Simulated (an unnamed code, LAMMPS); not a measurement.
**Amorphous polyisobutylene (as short chains C18H38) at 500 K (224 atoms): cost and accuracy of settings**

One fixed geometry of amorphous polyisobutylene (as short chains C18H38) at 500 K (224 atoms) is solved on a ladder of settings. A setting counts as converged where the r.m.s. difference of forces stays under 1 % of the r.m.s. force.

Main program and level: unnamed code; Kohn-Sham DFT, PBE+D3(BJ), PAW (set soft_2), plane waves.

**1. The structure**

The cell holds 224 atoms: 72 C and 152 H. Its edges and angles: a = 12.952 Å, b = 12.952 Å, c = 12.952 Å, α = 90.0°, β = 90.0°, γ = 90.0°. 4 polyisobutylene chains of 4 units with methyl end groups placed at random, at 0.778 g/cm³; overlaps pushed apart, then 20 ps at 800 K with MMFF94 bonds, angles, torsions, charges and radii (Halgren, J. Comput. Chem. 17, 490 (1996)) in harmonic and 12-6 forms. Snapshot after 30 ps at 500 K and fixed volume.

Before any run, some limits are plain. The network of contacts between molecules at the start is that of the classical potential that made the cell, and needn't be the one that DFT or experiment would give. The density was typed from a rule of thumb and may lie off the real one at this temperature. Sampling is at Γ alone, for a cell whose shortest periodic width is 13 Å.

**2. The classical run that made the cell**

A classical potential supplies the starting structure, since it reaches far longer times than DFT.

This step: classical MD, MMFF94 bonds, angles, torsions, charges and radii (Halgren, J. Comput. Chem. 17, 490 (1996)) in harmonic and 12-6 forms; charges of ions scaled by 0.8 (LAMMPS 22 Jul 2025 - Update 4).

in.lmp

```
# amorphous polyisobutylene
units real
atom_style full
boundary p p p
bond_style harmonic
angle_style harmonic
dihedral_style opls
improper_style harmonic
special_bonds lj 0 0 0.5 coul 0 0 0.75
read_data data.lmp
neigh_modify delay 0 every 1 check yes one 4000
comm_modify cutoff 12.0
timestep 0.5
thermo_style custom step time temp pe press density
thermo_modify norm yes
# push overlapping molecules apart
pair_style soft 2.6
pair_coeff * * 0.0
variable a equal ramp(1,60)
fix ad all adapt 1 pair soft a * * v_a
velocity all create 800 706860 mom yes dist gaussian
fix lim all nve/limit 0.03
fix lan all langevin 800 800 50 706861 zero yes
thermo 1000
run 3000 post no
unfix ad
pair_style lj/cut 9.0
pair_modify mix arithmetic tail yes
pair_coeff 1 1 0.0678 3.3680   # C
pair_coeff 2 2 0.0216 2.5400   # H
thermo 100
minimize 1e-5 1e-3 300 3000
reset_timestep 0
velocity all create 800 706862 mom yes dist gaussian
# [... 13 lines left out ...]
compute msd all msd com yes
thermo 7500
fix md all nvt temp 500 500 100
run 30000 post no
print "== T500: mean square displacement over the hold $(c_msd[4]:%.2f) A^2"
unfix md
uncompute msd
write_dump all custom T500.dump id type xs ys zs modify sort id
```

Launch:

```sh
> lmp -in in.lmp -log none -nocite
```

Numbers of over 12 decimals in the logs are rounded to 6 here.

The log of the run:

```text
LAMMPS (22 Jul 2025 - Update 4)
Reading data file ...
  orthogonal box = (0 0 0) to (12.9521 12.9521 12.9521)
  224 atoms
  orthogonal box = (0 0 0) to (12.9521 12.9521 12.9521)
  220 bonds
  432 angles
  612 dihedrals
   Step          Time           Temp          PotEng         Press         Density
         0   0              800            1.271079      -17370.573      0.77800016
      1000   500            601.86815      3.8038678      24073.113      0.77800016
      2000   1000           611.69713      3.9840091      44691.536      0.77800016
      3000   1500           565.22018      3.9627488      36290.008      0.77800016
   Step          Time           Temp          PotEng         Press         Density
      3000   1500           565.22018      2.6932194     -20253.765      0.77800016
      3100   1550           565.22018      0.58711427     7419.7193      0.77800016
      3200   1600           565.22018      0.57048486     7052.4246      0.77800016
      3300   1650           565.22018      0.56664215     6645.4347      0.77800016
Minimization stats:
  Stopping criterion = max iterations
  Energy initial, next-to-last, final =
      2.69321942719641  0.566689102003225  0.566642147513216
  Force two-norm initial, final = 700.16593 3.0387978
  Iterations, force evaluations = 300 600
   Step          Time           Temp          PotEng         Press         Density
         0   0              800            0.56664215     9928.7472      0.77800016
      1000   500            631.10348      2.2129627      10484.457      0.77800016
      2000   1000           614.98124      2.4240354      11891.568      0.77800016
   Step          Time           Temp          PotEng         Press         Density
      2000   1000           614.98124      2.4240354      11891.568      0.77800016
[... 5 lines left out ...]
   Step          Time           Temp          PotEng         Press         Density
[... 4 lines left out ...]
   Step          Time           Temp          PotEng         Press         Density
[... 2 lines left out ...]
     52500   51500          474.22597      2.0586303     -4670.4901      0.77800016
     60000   59000          519.18079      1.9786611     -1521.1674      0.77800016
     67500   66500          490.89767      2.1282489     -2774.4827      0.77800016
     72000   71000          513.11968      1.9557843     -3079.1315      0.77800016
== T500: mean square displacement over the hold 17.56 A^2
```

The input also reads data.lmp (atoms, bonds and types; not printed here).

**3. Plane-wave single point**

The first run fixes the reference, at a cutoff of 420 eV.

input.yaml

```yaml
crystal:
  lattice:
    - [12.9521, 0.0, 0.0]
    - [0.0, 12.9521, 0.0]
    - [0.0, 0.0, 12.9521]
  atoms:
    - { symbol: C, position: [0.35458, 0.13074, 0.2927] }
    - { symbol: C, position: [0.23471, 0.10867, 0.2855] }
    - { symbol: C, position: [0.17513, 0.07595, 0.38683] }
    - { symbol: C, position: [0.06306, 0.10194, 0.37288] }
    - { symbol: C, position: [0.21016, 0.13209, 0.47958] }
    - { symbol: C, position: [0.19372, 0.95763, 0.41135] }
    - { symbol: C, position: [0.12915, 0.86447, 0.36152] }
    - { symbol: C, position: [0.04123, 0.85522, 0.44749] }
    - { symbol: C, position: [0.07819, 0.88501, 0.25163] }
    - { symbol: C, position: [0.19906, 0.76614, 0.36277] }
    - { symbol: C, position: [0.27783, 0.74594, 0.27732] }
    - { symbol: C, position: [0.22396, 0.70105, 0.18428] }
    - { symbol: C, position: [0.33459, 0.84463, 0.24763] }
    - { symbol: C, position: [0.3668, 0.68164, 0.31748] }
    - { symbol: C, position: [0.35816, 0.57021, 0.36447] }
    - { symbol: C, position: [0.28706, 0.49606, 0.30692] }
    - { symbol: C, position: [0.31452, 0.57619, 0.46831] }
    - { symbol: C, position: [0.46814, 0.52167, 0.36573] }
    - { symbol: H, position: [0.35687, 0.20387, 0.33681] }
    - { symbol: H, position: [0.37779, 0.14545, 0.20796] }
    - { symbol: H, position: [0.39392, 0.07213, 0.33838] }
    - { symbol: H, position: [0.2153, 0.0519, 0.23329] }
    - { symbol: H, position: [0.2044, 0.17542, 0.24847] }
    - { symbol: H, position: [0.00884, 0.05593, 0.42031] }
    - { symbol: H, position: [0.0528, 0.09622, 0.29058] }
    - { symbol: H, position: [0.04401, 0.18817, 0.38426] }
    - { symbol: H, position: [0.29177, 0.11569, 0.49654] }
    - { symbol: H, position: [0.16124, 0.11636, 0.55268] }
    - { symbol: H, position: [0.20255, 0.21705, 0.46527] }
    - { symbol: H, position: [0.27335, 0.93765, 0.41253] }
    - { symbol: H, position: [0.1909, 0.95172, 0.49472] }
    - { symbol: H, position: [0.97731, 0.90011, 0.41705] }
    [... 186 atom lines left out ...]
    - { symbol: H, position: [0.62758, 0.6325, 0.12512] }
    - { symbol: H, position: [0.72297, 0.62138, 0.03071] }
    - { symbol: H, position: [0.6276, 0.70596, 0.00918] }
    - { symbol: H, position: [0.66397, 0.75734, 0.28356] }
    - { symbol: H, position: [0.56934, 0.78424, 0.18227] }
    - { symbol: H, position: [0.66103, 0.87589, 0.22489] }
kpoints:
  mp_grid: { grid: [1, 1, 1] }
hamiltonian:
  xc: pbe
  dispersion: d3bj
scf:
  occupations: { method: gaussian, width: 0.025 }
output:
  forces: true
  stress: true
  populations: true
  dos:
    method: { smearing: { sigma: 0.08 } }
    de: 0.1
    projected: { site_lists: { C: [C], H: [H] } }
  eigenvalues: true
  write_density: true
  write_potential: true
  volumetric_format: npy
  elf: true
```

Launch:

```sh
> dft run input.yaml --threads 4 --pin off --max-ram 8192MiB --backend cpu --events-out ev --progress --plain --runs-dir out
```

The log of the run:

```text
Engine: dft, aarch64-unknown-linux-gnu
Pseudopotentials: kind: paw
Pseudopotential: C, paw, valence charge 4, recommended cutoff 420 eV (normal), C.paw
Pseudopotential: H, paw, valence charge 1, recommended cutoff 420 eV (normal), H.paw
[... 5 lines on functional and potentials left out ...]
Crystal: 224 atoms, lattice volume = 2172.804 Å³
Basis set: ecut = 420 eV, 42499 PW (Γ), exchange–correlation on 180×180×180 points (8 copies of the dense FFT grid, shifted against one another)
Bands: 444, of which v1, the nominal top of the filled ones, is band 220 counted from 1 (219 counted from 0)
Symmetry: 1 space group operations
Space group: P1 (ITA 1), of the structure as read, at distance tolerance 1.3e-4 Å
k-points: 1
[... 5 lines on functional and potentials left out ...]
Initial density: superposition of atomic densities (neutral atoms: chi_scale 0, normalization atom), corrected by the library's trained network
Initial wavefunctions: pseudopotential atomic-orbital guess
Functional: x = pbe(κ = 0.804, μ = 0.219515), c = pbe(β = 0.066725)
SCF iter   1: F=—  HF=-20514.198629 eV  |F-HF|=—  |Δ(HF+E_count)|=         —  Δρ=4.44e-3  dr2=4.80e-1  ethr=1.77e-3  ⟨swp⟩=6.0  Hψ=2107  notcnv=0  defer=69
preconditioner: auto → Resta (q_TF=auto, 2.091 Å⁻¹)  ε∞=2.2  [insulator: Δε(μ)=4.985 eV  Ē_g=15.338 eV  σ=0.025 eV  W_gap=1.00  n_scr=340 (ndim 8)  ℏωp=16.7 eV  f_vac=0.270  D(μ)=0.00/eV (n_scr^D=0)  ε∞_Penn≈2.2]
SCF iter   2: F=—  HF=-20514.158606 eV  |F-HF|=—  |Δ(HF+E_count)|=   4.00e-2  Δρ=1.84e-3  dr2=9.10e-2  ethr=1.09e-4  ⟨swp⟩=3.0  Hψ=738  notcnv=0  defer=217
SCF iter   3: F=—  HF=-20514.183013 eV  |F-HF|=—  |Δ(HF+E_count)|=   2.44e-2  Δρ=6.68e-4  dr2=1.35e-2  ethr=2.07e-5  ⟨swp⟩=3.0  Hψ=454  notcnv=0  defer=217
SCF iter   4: F=—  HF=-20514.187414 eV  |F-HF|=—  |Δ(HF+E_count)|=   4.40e-3  Δρ=1.77e-4  dr2=1.05e-3  ethr=3.07e-6  ⟨swp⟩=2.0  Hψ=404  notcnv=0  defer=217
SCF iter   5: F=—  HF=-20514.187587 eV  |F-HF|=—  |Δ(HF+E_count)|=   1.73e-4  Δρ=6.84e-5  dr2=1.49e-4  ethr=2.38e-7  ⟨swp⟩=2.0  Hψ=453  notcnv=0  defer=217
SCF iter   6: F=—  HF=-20514.187512 eV  |F-HF|=—  |Δ(HF+E_count)|=   7.55e-5  Δρ=1.85e-5  dr2=8.10e-6  ethr=3.39e-8  ⟨swp⟩=2.0  Hψ=446  notcnv=0  defer=217
SCF iter   7: F=—  HF=-20514.187674 eV  |F-HF|=—  |Δ(HF+E_count)|=   1.62e-4  Δρ=5.74e-6  dr2=7.98e-7  ethr=1.84e-9  ⟨swp⟩=2.0  Hψ=657  notcnv=0  defer=217
SCF iter   8: F=—  HF=-20514.187674 eV  |F-HF|=—  |Δ(HF+E_count)|=   2.65e-8  Δρ=1.91e-6  dr2=1.01e-7  ethr=2.27e-11  ⟨swp⟩=22.0  Hψ=3782  notcnv=0
SCF iter   9: F=-20514.187674 eV  HF=-20514.187674 eV  |F-HF|=2.66e-10  |Δ(HF+E_count)|=   1.10e-9  Δρ=4.50e-7  dr2=5.79e-9  ethr=2.27e-11  ⟨swp⟩=9.0  Hψ=2413  notcnv=0
SCF 1 converged in 9 iterations: F = -20514.187674 eV  dr2 = 5.79e-9
  greatest PAW one-centre occupation: 0.676 electrons in one spin orbital (limit 2), on the C atom at site 11 (counted from 0), in its partial waves of l = 0
WARN: The input density's exchange-correlation potential varies sharply where the density is thin. Do not read a vacuum level from v_tot or v_xc, or from such a field of the output density. On a cell that repeats whose density bears no net charge and no dipole along the vacuum's axis use v_es (v_loc + v_h of the components); [...]
SCF converged after 9 iterations
Free energy (F): -20514.187674 eV
Harris-Foulkes:  -20514.187674 eV  (|F-HF|=2.66e-10)
Internal energy: -20514.187674 eV  (E = F + TS)
E sigma→0 (E₀):  -20514.187674 eV
Fermi energy:    0.532252 eV
--- Per-component energies (eV) ---
  E_band       = -3201.347073
  E_kinetic    = 8738.446807
  E_local      = -31154.150946  (includes V_loc(G=0)·N_el)
  E_nonlocal   = 2206.580131
  E_hartree    = 11852.758044
  E_xc         = -4866.526577
  E_vxc        = -6097.585296  (∫ρ·V_xc dr)
  E_paw        = -7241.333400  (= ΣΔE_a)
  E_vpaw       = -599.943940  (= ΣTr[D̂ρ^β])
  E_aug_tail   = -0.211872  (compensation charges beyond the density's cutoff)
  E_ewald      = -39.126337
  E_disp       = -10.623523  (pairwise vdW)
  E_smearing   = -0.000000  (= −TS)
  E_closure    = -0.000000  (closes the sum)
  Σ components = -20514.187674   (vs F -20514.187674, Δ=0.00e0)
--- Forces (eV/Å), atoms counted from 1 ---
  atom   1  C     -2.04508582     0.67577150    -0.90970124
  atom   2  C      1.37187484     0.51738326     2.24265512
  atom   3  C      0.64456020    -1.00748157    -0.34811252
  atom   4  C     -1.03215350     1.55124217    -0.31923324
  atom   5  C      0.24510834     1.50878916     1.85479182
  atom   6  C     -0.46274952     0.41368033    -0.74721047
  atom   7  C      0.00867301     0.86140283     1.28633537
  atom   8  C     -0.78425912    -1.38475877    -1.75162895
  atom   9  C      1.69888850    -1.10072726    -1.61776364
  atom  10  C     -1.41111257    -0.40528334     0.43609291
  atom  11  C     -0.66850044     0.93701777     0.86197228
  atom  12  C      0.37087068    -0.41676818     1.29516692
  atom  13  C      1.78784050    -1.74476161    -1.59599873
  atom  14  C      0.59720611    -1.41225730    -0.17476394
[...]
atom 223  H      1.08869243     0.29066659     0.92149479
  atom 224  H     -0.07078119     1.94208615     0.82786032
  max |Σ_I F_I| component: 3.38e-5 eV/Å
--- Stress (GPa, compression-positive) ---
        1.711376      -0.509435      -0.795706
       -0.509436       1.041785       0.158603
       -0.795706       0.158603       2.107155
  P = ⅓ Tr σ = 1.6201 GPa (16.201 kbar)
--- Band table (eV) ---
  k-point 0: bands = ["-16.9487", "-16.8421", "-16.8035", "-16.6938", [... 428 levels ...], "11.0421", "11.0591", "11.0787", "11.1100", "11.1655", "11.1747", "11.2139", "11.2378", "11.2509", "11.3117", "11.3566", "11.3655"]
--- Löwdin populations: 224 sites ---
  site symbol       q [e]
     0      C      4.4445
     1      C      4.3045
     2      C      3.9106
[...]
223      H      0.8058
  spilling = 0.011011 (of n_electrons = 440.000000)
```

Wall time 46 s (4 threads of Arm Neoverse V2, shared host); peak memory 2.8 GiB; 3 min of CPU time.

Reading the cycles: dr2 is the Hartree energy of the density residual (eV), the measure of convergence; HF is the Harris–Foulkes estimate of the energy, which meets the free energy F at convergence.

The program notes that the exchange-correlation potential is rough where the density is thin.

Numbers from this run:

* free energy: -20514.1877 eV
* free energy per atom: -91.5812 eV/atom
* SCF cycles: 9
* pressure: 1.62 GPa
* r.m.s. force component: 1 eV/Å
* longest force: 4.403 eV/Å
* Fermi energy: 0.5323 eV
* gap (highest filled to lowest empty level): 4.961 eV
* spilling of the projection: 0.01101

The r.m.s. force component of 1.0 eV/Å and the pressure of 1.6 GPa set the scale for the differences below.

**4. Functional BLYP+D3(BJ)**

BLYP pairs Becke exchange with LYP correlation, a common choice for molecules and liquids; it tends to underbind solids. Besides, the parameters of the dispersion term change with the functional.

This step: Kohn-Sham DFT, BLYP+D3(BJ), PAW (set soft_2), plane waves (unnamed code).

input.yaml, the sections that differ from step 3:

```yaml
hamiltonian:
  xc: blyp
  dispersion: d3bj
output:
  forces: true
  stress: true
  populations: intrinsic
  dos:
    method: { smearing: { sigma: 0.1 } }
    de: 0.1
    projected: { site_lists: { C: [C], H: [H] } }
  eigenvalues: true
# crystal, kpoints, scf: as in step 3
```

The log of the run:

```text
[...]
Crystal: 224 atoms, lattice volume = 2172.804 Å³
Basis set: ecut = 420 eV, 42499 PW (Γ), exchange–correlation on 180×180×180 points (8 copies of the dense FFT grid, shifted against one another)
Bands: 444, of which v1, the nominal top of the filled ones, is band 220 counted from 1 (219 counted from 0)
Symmetry: 1 space group operations
[...]
k-points: 1
[...]
SCF iter   1: F=—  HF=-20582.268525 eV  |F-HF|=—  |Δ(HF+E_count)|=         —  Δρ=9.02e-3  dr2=1.12e0  ethr=1.77e-3  ⟨swp⟩=6.0  Hψ=2102  notcnv=0  defer=73
[...]
SCF iter   8: F=—  HF=-20582.292908 eV  |F-HF|=—  |Δ(HF+E_count)|=   1.39e-6  Δρ=3.79e-6  dr2=4.08e-7  ethr=5.69e-10  ⟨swp⟩=2.0  Hψ=447  notcnv=0  defer=217
SCF iter   9: F=-20582.292908 eV  HF=-20582.292908 eV  |F-HF|=2.00e-8  |Δ(HF+E_count)|=   3.06e-8  Δρ=8.23e-7  dr2=1.94e-8  ethr=2.27e-11  ⟨swp⟩=16.0  Hψ=3065  notcnv=0
SCF 1 converged in 9 iterations: F = -20582.292908 eV  dr2 = 1.94e-8
[...]
SCF converged after 9 iterations
Free energy (F): -20582.292908 eV
[...]
Internal energy: -20582.292908 eV  (E = F + TS)
E sigma→0 (E₀):  -20582.292908 eV
Fermi energy:    0.745731 eV
[...]
Σ components = -20582.292908   (vs F -20582.292908, Δ=0.00e0)
--- Forces (eV/Å), atoms counted from 1 ---
  atom   1  C     -1.82452099     0.73053226    -0.83360843
  atom   2  C      1.16444573     0.47499176     1.84323033
  atom   3  C      0.62642049    -0.97874537    -0.28534891
  atom   4  C     -1.29262819     1.60351548    -0.45167721
[...]
atom 224  H     -0.10677475     1.77568951     0.84171469
  max |Σ_I F_I| component: 6.79e-5 eV/Å
--- Stress (GPa, compression-positive) ---
        1.805672      -0.544962      -0.835523
       -0.544962       1.095098       0.146203
       -0.835523       0.146204       2.146644
  P = ⅓ Tr σ = 1.6825 GPa (16.825 kbar)
--- Band table (eV) ---
[...]
--- intrinsic populations: 224 sites ---
  site symbol       q [e]
     0      C      4.4836
     1      C      4.3372
     2      C      3.9351
[...]
223      H      0.8263
  spilling = 0.000000 (of n_electrons = 440.000000)
```

It took 39 s on 4 threads; peak memory 2.8 GiB; 2.5 min of CPU time.

Forces differ from the reference by 121 meV/Å r.m.s., 12 % of their size; the pressure by +0.062 GPa and the gap by +0.093 eV.

**5. Dispersion D4**

One dispersion term is swapped for another; the reference holds D3(BJ). Such a term doesn't depend on the density, so the levels stay.

This step: Kohn-Sham DFT, PBE+D4, PAW (set soft_2), plane waves (unnamed code).

input.yaml, the sections that differ from step 4:

```yaml
hamiltonian:
  xc: pbe
  dispersion: d4
output:
  forces: true
  stress: true
  populations: true
  dos:
    method: { smearing: { sigma: 0.15 } }
    de: 0.1
    projected: { site_lists: { C: [C], H: [H] } }
  eigenvalues: true
# crystal, kpoints, scf: as in step 4
```

The log of the run:

```text
[...]
Crystal: 224 atoms, lattice volume = 2172.804 Å³
Basis set: ecut = 420 eV, 42499 PW (Γ), exchange–correlation on 180×180×180 points (8 copies of the dense FFT grid, shifted against one another)
Bands: 444, of which v1, the nominal top of the filled ones, is band 220 counted from 1 (219 counted from 0)
Symmetry: 1 space group operations
[...]
k-points: 1
[...]
SCF iter   1: F=—  HF=-20513.477367 eV  |F-HF|=—  |Δ(HF+E_count)|=         —  Δρ=4.44e-3  dr2=4.80e-1  ethr=1.77e-3  ⟨swp⟩=6.0  Hψ=2107  notcnv=0  defer=69
[...]
SCF iter   8: F=—  HF=-20513.466411 eV  |F-HF|=—  |Δ(HF+E_count)|=   2.65e-8  Δρ=1.90e-6  dr2=1.01e-7  ethr=2.27e-11  ⟨swp⟩=18.0  Hψ=2888  notcnv=0
SCF iter   9: F=-20513.466411 eV  HF=-20513.466411 eV  |F-HF|=2.07e-10  |Δ(HF+E_count)|=   1.12e-9  Δρ=4.49e-7  dr2=5.73e-9  ethr=2.27e-11  ⟨swp⟩=5.0  Hψ=1479  notcnv=0
SCF 1 converged in 9 iterations: F = -20513.466411 eV  dr2 = 5.73e-9
[...]
SCF converged after 9 iterations
Free energy (F): -20513.466411 eV
[...]
Internal energy: -20513.466411 eV  (E = F + TS)
E sigma→0 (E₀):  -20513.466411 eV
Fermi energy:    0.532252 eV
[...]
Σ components = -20513.466411   (vs F -20513.466411, Δ=0.00e0)
--- Forces (eV/Å), atoms counted from 1 ---
  atom   1  C     -2.05437925     0.67200269    -0.90962667
  atom   2  C      1.37247229     0.51243127     2.24926279
  atom   3  C      0.64515331    -1.01055985    -0.34911679
  atom   4  C     -1.02311523     1.54706945    -0.31816092
[...]
atom 224  H     -0.07220618     1.94723950     0.82961923
  max |Σ_I F_I| component: 3.75e-5 eV/Å
--- Stress (GPa, compression-positive) ---
        1.816306      -0.508039      -0.796340
       -0.508039       1.140487       0.160135
       -0.796340       0.160135       2.204431
  P = ⅓ Tr σ = 1.7204 GPa (17.204 kbar)
--- Band table (eV) ---
[...]
--- Löwdin populations: 224 sites ---
  site symbol       q [e]
     0      C      4.4445
     1      C      4.3045
     2      C      3.9106
[...]
223      H      0.8058
  spilling = 0.011011 (of n_electrons = 440.000000)
```

Wall time 47 s (4 threads); peak memory 2.8 GiB.

Forces differ from the reference by 4.1 meV/Å r.m.s., 0.41 % of their size; the pressure by +0.10 GPa.

[end of part 1 of 2]

[Logs are printed without paths, hosts, clocks, repeated set-up lines and the standing remarks that a program may print on its own settings, such as how far it seeks lower states.]

[Hosts, paths, dates, database ids (printed as entryN), source tags and the programs' standing remarks are cut or masked in the printed files.]

[The MMFF94 radii named for the starting cell were scaled by 0.96; in molecules described by MMFF94, hydrogen bound to N, O or S took a small fixed 12-6 site in their place.]
